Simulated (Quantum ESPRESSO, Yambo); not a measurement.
# BN (Fmm2): G0W0 on several meshes in Yambo, part 2 of 2

How does the mesh move the gap of BN (Fmm2)?

Quantum ESPRESSO 7.5 and Yambo 5.3.0; LDA and many-body steps on it, plane waves. Known limits of the many-body steps: not at the basis limit; coarse k mesh.

So far. Step 4 (6×6×6): The gap on the mesh goes from 3.68 eV to 5.41 eV, a correction of +1.73 eV. Step 5 (Empty states on the mesh, 4×4×4 mesh, 95 bands): On this mesh the gap is 4.200 eV.

## Step 6: Conversion and set-up

This step: Yambo 5.3.0; conversion and set-up on LDA, plane waves, norm-conserving pseudopotentials.

Command:

```bash
$ (cd o/x.save; p2y > p2y.log; mv SAVE ../..); yambo > setup.log
```

What it wrote:

```text
 Yambo, version 5.3.0

 [02] CORE Variables Setup
 =========================

  [02.01] Unit cells
  ==================

  Cell kind             :  Unknown
  Atoms in the cell     :  B  N
  number of B  atoms    :  1
  number of N  atoms    :  1

  List of atomic masses
  Mass of B     :  10.81000
  Mass of N     :  14.00700

  List of atomic coordinates    : [cc]
  B1       :   2.36524      6.60519     0.398280E-3  order 1
  N1       :  2.365242  6.605190  5.457759  order 2

  Alat factors          :  6.605190  4.093319  6.605190 [a.u.]
[...]
Q [ 1]         [rlu]:  0.000000  0.000000  0.000000
 Q [ 2]         [rlu]: -0.87370E-16 -0.73492E-16  0.25000
 Q [ 3]         [rlu]:  0.66247E-16  0.10736E-16 -0.50000
[...]
Q [ 8]         [rlu]:  0.25000     -0.10022E-16  0.25000
 Q [ 9]         [rlu]:  0.25000     -0.71818E-16  0.50000
 Q [10]         [rlu]:  0.25000      0.46900E-16 -0.25000
     [... 6 further rows ...]
 Q [17]         [rlu]: -0.500000  0.250000 -0.250000
 Q [18]         [rlu]: -0.50000     -0.50000     -0.21554E-16

  [03.01] X indexes
  =================

   [03.01.01] Sigma indexes
   ========================

 [06] Game Over & Game summary
```

## Step 7: 4×4×4

This step: G0W0 on LDA, plane waves, norm-conserving pseudopotentials.

The input, gw10.in:

```
HF_and_locXC
gw0
dyson
ppa
em1d
rim_cut
RandQpts= 1000000
RandGvec= 1 RL
EXXRLvcs= 72 Ry
VXCRLvcs= 288 Ry
Chimod= "HARTREE"
% BndsRnXp
 1 | 95 |
%
NGsBlkXp= 17 Ry
% LongDrXp
 1 | 1 | 1 |
%
% GbndRnge
 1 | 95 |
%
DysSolver= "n"
ExtendOut
PPAPntXp= 27.21138 eV
% QPkrange
 18 | 18 | 3 | 6 |
 7 | 7 | 3 | 6 |
 1 | 1 | 3 | 6 |
%
```

Command:

```bash
$ OMP_NUM_THREADS=1 mpirun -n 4 yambo -F gw10.in -J gw10 -C gw10 > gw10.log
```

What it wrote:

```text
 Yambo, version 5.3.0

 [02] CORE Variables Setup
 =========================

  [... cell, symmetries and grids as in the set-up ...]

  [02.05] Energies & Occupations
  ==============================

  [X] === General ===
  [X] Electronic Temperature                        :  0.000000  0.000000 [eV K]
  [X] Bosonic    Temperature                        :  0.000000  0.000000 [eV K]
  [X] Finite Temperature mode                       : no
  [X] El. density                                   :  0.42210E+24 [cm-3]
  [X] Fermi Level                                   :  3.515006 [eV]

  [X] === Gaps and Widths ===
  [X] Conduction Band Min                           :  4.199926 [eV]
  [X] Valence Band Max                              :  0.000000 [eV]
  [X] Filled Bands                                  :   4
  [X] Empty Bands                                   :    5   95
  [X] Direct Gap                                    :  5.170284 [eV]
  [X] Direct Gap localized at k                     :   7
  [X] Indirect Gap                                  :  4.199926 [eV]
  [X] Indirect Gap between kpts                     :  18   7
  [X] Last valence band width                       :  2.575279 [eV]
  [X] 1st conduction band width                     :  5.561481 [eV]

 [03] Transferred momenta grid and indexing
 ==========================================

 IBZ Q-points                                      :  18
 BZ  Q-points                                      :   64

 K/Q-points units:
 rlu = crystal or reduced units; cc = cartesian coordinates; iku = interal k-units

 Q [ 1]         [rlu]:  0.000000  0.000000  0.000000
 Q [ 2]         [rlu]: -0.87370E-16 -0.73492E-16  0.25000
 Q [ 3]         [rlu]:  0.66247E-16  0.10736E-16 -0.50000
[...]
[Hartree-Fock] Fermi Level                        :  3.515006 [eV]

  [Hartree-Fock] === Gaps and Widths ===
  [Hartree-Fock] Conduction Band Min                :  5.014320 [eV]
  [Hartree-Fock] Valence Band Max                   : -0.284427 [eV]
  [Hartree-Fock] Filled Bands                       :   4
  [Hartree-Fock] Empty Bands                        :    5   95
  [Hartree-Fock] Direct Gap                         :  5.524101 [eV]
  [Hartree-Fock] Direct Gap localized at k          :  3
  [Hartree-Fock] Indirect Gap                       :  5.298746 [eV]
  [Hartree-Fock] Indirect Gap between kpts          :   4   3
  [Hartree-Fock] Last valence band width            :  5.077529 [eV]
  [Hartree-Fock] 1st conduction band width          :  7.119012 [eV]

 [08] Dyson equation: Newton solver
 ==================================

  [08.01] G0W0 (W PPA)
  ====================

  [  GW  ] Bands range     :    1   95
  [GW/PPA] G damping       :  0.100000 [eV]

  QP @ state[ 1 ] K range:  1  1
  QP @ state[ 1 ] b range:   3   6
  QP @ state[ 2 ] K range:   7   7
  QP @ state[ 2 ] b range:   3   6
  QP @ state[ 3 ] K range:  18  18
  QP @ state[ 3 ] b range:   3   6

   Sc/G bands                                       :    1   95
   Sc/G damping                                     :  0.100000 ev
   Sc bands terminator                              : no
   Sx RL components                                 :  1309

   QP @ state[ 1 ] K range                          :  1  1
   QP @ state[ 1 ] b range                          :   3   6
   QP @ state[ 2 ] K range                          :   7   7
   QP @ state[ 2 ] b range                          :   3   6
   QP @ state[ 3 ] K range                          :  18  18
   QP @ state[ 3 ] b range                          :   3   6
   GF energies kind                                 : Slater exchange(X)+Perdew & Wang(C)
   GF WF`s kind                                     : Slater exchange(X)+Perdew & Wang(C)
   Xs energies kind                                 : Slater exchange(X)+Perdew & Wang(C)
   Xs WF`s kind                                     : Slater exchange(X)+Perdew & Wang(C)

 [11] Game Over & Game summary
```

This step gave:

```yaml
g0w0_gap_on_the_points_computed: 6.067 eV
starting_gap_on_the_mesh: 4.200 eV
k_of_the_valence_top: -0.5, -0.5, 0
k_of_the_conduction_bottom: 0, -0.5, -0.5
least_direct_g0w0_gap_on_the_computed_points: 7.201 eV
z_at_the_valence_top: 0.8073
z_at_the_conduction_bottom: 0.8427
```

Against G0W0 in Yambo (6×6×6 mesh, 95 bands, screening to 231.3 eV, Godby-Needs plasmon pole), the gap moves by +0.655 eV.

## Step 8: Side by side

```csv
run,mesh,bands,screening cutoff (eV),DFT gap (eV),gap on the mesh (eV),direct (eV)
6×6×6,6×6×6,95,231.3,3.680,5.412,6.270
4×4×4,4×4×4,95,231.3,4.200,6.067,7.201
```

## Step 9: Summary of results

```json
{
 "6×6×6": "5.412 eV",
 "4×4×4": "6.067 eV",
 "known limits": "not at the basis limit; coarse k mesh"
}
```

**Reading.** 4×4×4: +0.655 eV against 6×6×6, +0.520 eV of it in the start. Bands and cutoff are finite, so the gap is not at the basis limit. The miss can reach some tenths of an eV and take either sign; the mesh is an error of its own. A denser mesh or path gives a starting gap of 3.61 eV: the GW mesh misses a band edge, so its gaps are not the fundamental one. The 6×6×6 mesh is coarse for this cell, which bears on the long-range parts of exchange and screening.

[Paths, hosts, dates, memory and timing lines, banners, echoed tables and standing remarks are left out of the program output.]

[Logs are printed without paths, hosts, clocks, repeated set-up lines and the standing remarks that a program may print on its own settings, such as how far it seeks lower states.]

[Runs of the session that timed out or met a known fault of the program may be left out.]

[Hosts, paths, dates, database ids (printed as entryN), source tags and the programs' standing remarks are cut or masked in the printed files.]
